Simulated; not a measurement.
# Br_O in Al2O3 (R-3c), charge 0, part 3 of 3

Wanted: the geometry of Br_O at charge 0 in Al2O3 (R-3c), and the states that it brings. We take a cell of 80 host atoms with 1 O taken out and 1 Br put in.

Plane-wave PAW DFT, PBEsol; relaxation and single points of a defect supercell.

So far: Set-up; Geometry, PBEsol; Single point.

**4. A variation**

Level of this step: plane-wave PAW DFT, PBEsol; relaxation of a defect supercell at fixed charge, one choice changed; PAW set soft_1.

The first relaxation is repeated from undisplaced atoms, with a change in its input.

Input file q0_M1.try0/input.yaml:

```yaml
crystal:
  lattice:
    - [4.77330533, 2.75586912, 8.67524507]
    - [-4.77330533, 2.75586912, 8.67524507]
    - [0.0, -5.51173823, 8.67524507]
  atoms:
    - { symbol: Al, position: [0.3239766, 0.3239766, 0.3239766] }
    - { symbol: Al, position: [0.4260234, 0.4260234, 0.4260234] }
[... 13 atom lines left out ...]
    - { symbol: O, position: [0.47208415, 0.125, 0.77791585] }
[... 1 atom line left out ...]
    - { symbol: O, position: [0.375, 0.22208415, 0.52791585] }
[... 22 atom lines left out ...]
    - { symbol: Al, position: [0.8239766, 0.3239766, 0.3239766] }
[... 3 atom lines left out ...]
    - { symbol: O, position: [0.72208415, 0.02791585, 0.375] }
[... 1 atom line left out ...]
    - { symbol: O, position: [0.52791585, 0.375, 0.22208415] }
[... 1 atom line left out ...]
    - { symbol: Br, position: [0.625, 0.27791585, 0.47208415] }
[... 3 atom lines left out ...]
    - { symbol: Al, position: [0.5739766, 0.0739766, 0.5739766] }
    - { symbol: Al, position: [0.6760234, 0.1760234, 0.6760234] }
[... 2 atom lines left out ...]
    - { symbol: O, position: [0.52791585, 0.375, 0.72208415] }
    - { symbol: O, position: [0.875, 0.22208415, 0.52791585] }
[... 21 atom lines left out ...]
    - { symbol: O, position: [0.77791585, 0.97208415, 0.625] }
  host:
    repeats: [2, 2, 2]
    atoms:
      - { symbol: Al, position: [0.6479532, 0.6479532, 0.6479532] }
      - { symbol: Al, position: [0.8520468, 0.8520468, 0.8520468] }
      # ... 8 more atoms of the perfect host
basis:
  ecutwfc: 420
  xc_grid: 2
hamiltonian:
  xc: pbesol
  pseudopotentials: { kind: paw, paw: { folder: soft_1 }, xc_functional: pbe }
kpoints:
  mp_grid: { grid: [1, 1, 1], shift: [0.25, 0.25, 0.25] }
magnetization:
  spin_polarized: true
  initial_magnetization: 1
  spin_locking: { lock_magnetization: hard }
scf:
  occupations: { method: fermi_dirac, width: 0.01 }
  max_iter: 60
output:
  forces: true
  charged_corrections:
    epsilon: [3.29, 3.29, 3.26]
    static_epsilon: [9.66, 9.66, 11.75]
    defect_position: [0.625, 0.277916, 0.472084]
relax:
  f_tol: 0.02
  max_steps: 40
  escape_saddle: false
```

Started as:

```bash
$ dft run input.yaml --threads 4 --pin off --max-ram 7536MiB --backend cpu --events-out ev --progress --plain --runs-dir out
```

Numbers of over 12 decimals in the logs are rounded to 6 here.

The program printed:

```text
[...]
Crystal: 80 atoms, lattice volume = 684.717 Å³
Basis set: ecut = 420 eV, 13355 PW (Γ), exchange–correlation on 144×144×144 points (8 copies of the dense FFT grid, shifted against one another)
Bands: 273, of which v1, the nominal top of the filled ones, is band 193 counted from 1 (192 counted from 0)
Symmetry: 2 space group operations
[...]
k-points: 1
[...]
Starting moments: Σ|m| = 1 μB on 80 of 80 sites
[...]
SCF iter   1: F=—  HF=-46014.336733 eV  |F-HF|=—  |Δ(HF+E_count)|=         —  Δρ=5.81e-2 (↑5.75e-2 ↓5.81e-2)  dr2=8.68e1  dr2_m=2.09e-3  M=1.000 μB ∫|m|=1.000 μB  β_m=0.30  ethr=3.10e-3  ⟨swp⟩=6.0  Hψ=2366  notcnv=0  defer=122
[...]
SCF iter   9: F=-45989.397393 eV  HF=-45989.397393 eV  |F-HF|=3.02e-8  |Δ(HF+E_count)|=   1.71e-6  Δρ=3.84e-6 (↑3.84e-6 ↓3.71e-6)  dr2=2.70e-7  dr2_m=2.97e-9  M=1.000 μB ∫|m|=1.020 μB  ethr=2.60e-9  ⟨swp⟩=3.0  Hψ=1220  notcnv=0
SCF 1 converged in 9 iterations: F = -45989.397393 eV  dr2 = 2.70e-7
[...]
relax step   1: F+E_penalty+E_count = -45989.39739283 eV  Δ(F+E_penalty+E_count) = +0.000e0 eV  max|allowed force component| = 1.428e1 eV/Å  Δτ_max = 0.0000 Å  (9 SCF iters, dr2 threshold 1.00e-5 eV, accepted)
[...]
relax step   2: F+E_penalty+E_count = -45995.43479318 eV  Δ(F+E_penalty+E_count) = -6.037e0 eV  max|allowed force component| = 5.189e0 eV/Å  Δτ_max = 0.1948 Å  (5 SCF iters, dr2 threshold 1.00e-4 eV, accepted)
[...]
relax step   5: F+E_penalty+E_count = -45997.21795425 eV  Δ(F+E_penalty+E_count) = -5.305e-2 eV  max|allowed force component| = 1.224e-1 eV/Å  Δτ_max = 0.0566 Å  (4 SCF iters, dr2 threshold 1.00e-4 eV, accepted)
[...]
relax step   7: F+E_penalty+E_count = -45997.22279815 eV  Δ(F+E_penalty+E_count) = -3.827e-4 eV  max|allowed force component| = 2.479e-3 eV/Å  Δτ_max = 0.0013 Å  (5 SCF iters, accepted)
NSCF: frozen V_eff on 1 k-points
[...]
SCF converged after 5 iterations
Magnetization: 1.0000 μB (193.0000 up, 192.0000 down)
Absolute magnetization: 1.0209 μB (∫|ρ↑−ρ↓|, with the PAW one-centre terms)
[...]
Per-site moments (μB) at R_I (Å): [(0.00453081, 0.756035), (0.00294438, 0.722587), (0.00386568, 0.764725), [... 77 left out ...]
Free energy (F): -45997.222798 eV
[...]
Internal energy: -45997.222798 eV  (E = F + TS)
E sigma→0 (E₀):  -45997.222798 eV
Fermi energy:    14.119018 (↑ 14.800512, ↓ 11.076218) eV
[...]
--- Forces (eV/Å), atoms counted from 1 ---
  atom   1  Al    -0.00047178     0.00057720    -0.00069247
  atom   2  Al    -0.00012198     0.00005457    -0.00095489
  [... 13 atoms left out ...]
  atom  16  O     -0.00051938     0.00247915     0.00046768
  [... 1 atom left out ...]
  atom  18  O     -0.00003780     0.00110192     0.00000862
  [... 22 atoms left out ...]
  atom  41  Al     0.00001373     0.00013293     0.00095489
  [... 3 atoms left out ...]
  atom  45  O     -0.00140027    -0.00051245     0.00184896
  [... 3 atoms left out ...]
  atom  49  Br     0.00136499    -0.00236424     0.00000000
  [... 3 atoms left out ...]
  atom  53  Al     0.00075612    -0.00144729     0.00048613
  atom  54  Al     0.00087533    -0.00137846    -0.00048613
  [... 3 atoms left out ...]
  atom  58  O     -0.00093539     0.00058370    -0.00000862
  [... 21 atoms left out ...]
  atom  80  O     -0.00188731     0.00168937    -0.00046768
  max |Σ_I F_I| component: 1.29e-6 eV/Å
--- Band table (eV) ---
[...]
--- Relaxed structure (7 steps of the walk, 7 accepted, 0 SCFs on fresh bases) ---
  F+E_penalty+E_count = -45997.22279815 eV   max|allowed force component| = 2.479e-3 eV/Å
  atoms:
    - { symbol: Al, position: [0.321064, 0.319821, 0.321096] }
    - { symbol: Al, position: [0.381571, 0.459924, 0.414938] }
    [... 13 atoms left out ...]
    - { symbol: O, position: [0.472411, 0.120940, 0.779007] }
    [... 1 atom left out ...]
    - { symbol: O, position: [0.368100, 0.224208, 0.527213] }
    [... 22 atoms left out ...]
    - { symbol: Al, position: [0.868429, 0.335062, 0.290076] }
    [... 3 atoms left out ...]
    - { symbol: O, position: [0.717697, 0.026689, 0.378780] }
    [... 3 atoms left out ...]
    - { symbol: Br, position: [0.625, 0.296591, 0.453409] }
    [... 3 atoms left out ...]
    - { symbol: Al, position: [0.561550, 0.056770, 0.585308] }
    - { symbol: Al, position: [0.688450, 0.164692, 0.693230] }
    [... 3 atoms left out ...]
    - { symbol: O, position: [0.881900, 0.222787, 0.525792] }
    [... 21 atoms left out ...]
    - { symbol: O, position: [0.777589, 0.970993, 0.629060] }
```

Wall time 1.9 min (4 threads of Intel Xeon Platinum 8259CL at 2.50GHz (Skylake/Cascade Lake), shared host); peak memory 2.2 GiB.

The change under test: symmetric start. Keys that steer the run, such as step limits, occupations and the start, can differ too, as the input shows.

The steps of the relaxation:

```tsv
step	energy less that of the first step (eV)	largest force component (eV/Å)
1	0.0000	14.2829
2	-6.0374	5.1887
3	-7.1260	1.8508
4	-7.7675	0.9176
5	-7.8206	0.1224
6	-7.8250	0.0368
7	-7.8254	0.0025
```

The run keeps the 2 symmetry operations that it works with, so distortions that break them were not tested.

The atoms that moved most (Å):

```tsv
atom	dx	dy	dz	length
Al2	-0.374	0.032	-0.188	0.420
Al41	0.159	0.340	0.188	0.420
Al54	0.113	-0.092	0.159	0.216
Al53	0.023	-0.144	-0.159	0.216
O25	-0.147	-0.063	-0.101	0.189
O7	0.128	0.096	0.101	0.189
Br49	-0.089	0.154	0.000	0.178
Al33	-0.101	-0.072	-0.017	0.125
```

With the change (symmetric start) the relaxation ends 0.000 eV below the first, level with it.

From the caveats of place-levels on the PBEsol run of this state at a 2×2×2 shifted mesh, each cut to its opening words:

- charge 0 (1 μB): a band-filling correction moves a carrier to the host's band edge, which changes its energy by -0.747 eV
- charge 0 (1 μB): its displacements don't fall off away from the defect: farther atoms stand 0.017 Å off the host's places
- charge 0 (1 μB): its moments are held at its close (magnetization.spin_locking), by a field of 0.426 eV a Bohr magneton, and its energy and levels are of the state that this [...]

The relaxation ends 98 meV an atom lower, with a largest force component of 0.0025 eV/Å.

**5. Results**

| Quantity | Value |
| --- | --- |
| charge | 0 |
| total moment | 1.00 μB, locked in the input |
| energy gained in the first finished relaxation of this state as set up | 8.10 eV, from the randomly displaced start |
| largest displacement from the ideal sites | 0.42 Å |
| neighbours of Br49 | Al 2.20, Al 2.20, Al 2.31, Al 2.32, O 2.70, O 2.70, O 2.70, O 2.70, O 2.72, O 2.72 Å |
| move of Br49 off its site | 0.18 Å |
| states at the filling edge | highest filled above lowest empty |

What this shows: At charge 0 the cell relaxes by 8.10 eV from its start (a figure that depends in part on that start) in its first finished relaxation; after the last one (PBEsol) atoms stand up to 0.42 Å from the ideal sites. place-levels (PBEsol) holds charge 0 at 1 μB, and puts (+1/0) at 6.06 eV (with band filling) above the valence top, with a gap of 6.04 eV. The energy fell by 8.100 eV from the randomly displaced start; against the sites as typed, Al2 ends farthest off, by 0.42 Å, once the mean shift is taken out. Under PBEsol at a 2×2×2 shifted mesh, the highest filled level lies above the lowest empty one, over k-points or spin channels, under a smearing of 0.01 eV. Under PBEsol at a 2×2×2 shifted mesh, the place-levels run that reads this state adds a band-filling term of -0.75 eV, which it does where it finds carriers beyond a band edge of the host. Under PBEsol the spin or a carrier reads as spread out; as far as it is, those hyperfine couplings shrink as the cell grows and aren't those of a centre alone. With the change (symmetric start) the relaxation ends 0.000 eV below the first, level with it. What this leaves open: PBEsol makes the gap too small and tends to spread out bound carriers.

[Logs are printed without paths, hosts, clocks, repeated set-up lines and the standing remarks that a program may print on its own settings, such as how far it seeks lower states.]

[Hosts, paths, dates, database ids (printed as entryN), source tags and the programs' standing remarks are cut or masked in the printed files.]

[A defect's name tells the site on which it was built; relaxed atoms can leave that site.]

[For some hosts the program warned that the k-mesh of the response run may be too coarse for force constants and the static dielectric constant; such warnings are not shown here.]
